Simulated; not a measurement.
## Ge (Fd-3m, 2 atoms in the cell): stress along the axis against strain, fitted and tested on a withheld row

System: Ge (Fd-3m, 2 atoms in the cell), 2 Ge in the cell. From the study “Ge (Fd-3m, 2 atoms in the cell): modes against uniaxial strain along [001]”.

Method: DFT LDA, scalar-relativistic, plane waves, PAW; PAW set soft_1. Settings shared by all rows: cutoff 420 eV, Gaussian occupations. At strain (%) -4, 3 and 4 the gap on the mesh is under 0.05 eV, where mesh and smearing no longer suit, so these members are left out. The PAW files were made for PBE; the program adapts parts of them to the functional of the run, but their partial waves stay those of PBE, an approximation that was not tested in this session. Only the zone centre was solved, so an instability at another wavevector cannot show here. The k mesh is shifted off Γ, so the gap on the mesh misses a band edge that lies there.

Stress is positive in compression; energies are extrapolated to zero smearing, and E0 is that at rest; members with a gap under 0.05 eV are left out; the edges not held and the atoms are relaxed in each cell; all runs use 12×12×12 k points and Gaussian smearing of 0.015 eV.

Results; the value marked ? is withheld:

```tsv
strain (%)	stress along the axis (GPa)
-3	2.783
-2	1.885
-1	0.956
0	0.001
1	-0.975
2	?
```

Choose a law, fit it, and give the withheld stress along the axis (strain = 2 %).

**Law.** Hooke's law makes the stress proportional to the strain at first, and higher-order elasticity bends the line, so a parabola is fitted; stress is positive in compression. In symbols, σ = c0 + c1 x + c2 x², x in %, with stress along the axis in GPa.

**Fit.** Least squares on 5 rows gives c0 = 0.003, c1 = -0.966 and c2 = -0.013.

```tsv
strain (%)	computed	fit	computed − fit
-3	2.783	2.7840	-0.0010
-2	1.885	1.8830	0.0020
-1	0.956	0.9560	0.0000
0	0.001	0.0030	-0.0020
1	-0.975	-0.9760	0.0010
```

The slope at zero strain gives a Young’s modulus of −100 c1 = 96.6 GPa along [001].

**Prediction.** At strain = 2 % the law predicts -1.9810 GPa. The computed value is -1.966 GPa, 0.0150 above the prediction (0.8 % of it). The row lies beyond the fitted rows, so this is an extrapolation. The miss is 11 times the rms residual of the fit, 0.0014.

Wall times in the study that this comes from, which may hold more runs than are used here (LDA, Ge, 2 atoms, cutoff 420 eV), all on 4 threads of Intel Xeon 6975P-C (Granite Rapids), shared host:

| run | k-mesh | runs | wall time |
| --- | --- | --- | --- |
| cell relaxation | 14×14×14 | 1 | 3.9 s |
| cell relaxation | 12×12×12 | 6 | 4.7 to 14 s each |
| DFPT phonons | 12×12×12 | 6 | 13 to 30 s each |

[Logs are printed without paths, hosts, clocks, repeated set-up lines and the standing remarks that a program may print on its own settings, such as how far it seeks lower states.]

[Hosts, paths, dates, database ids (printed as entryN), source tags and the programs' standing remarks are cut or masked in the printed files.]
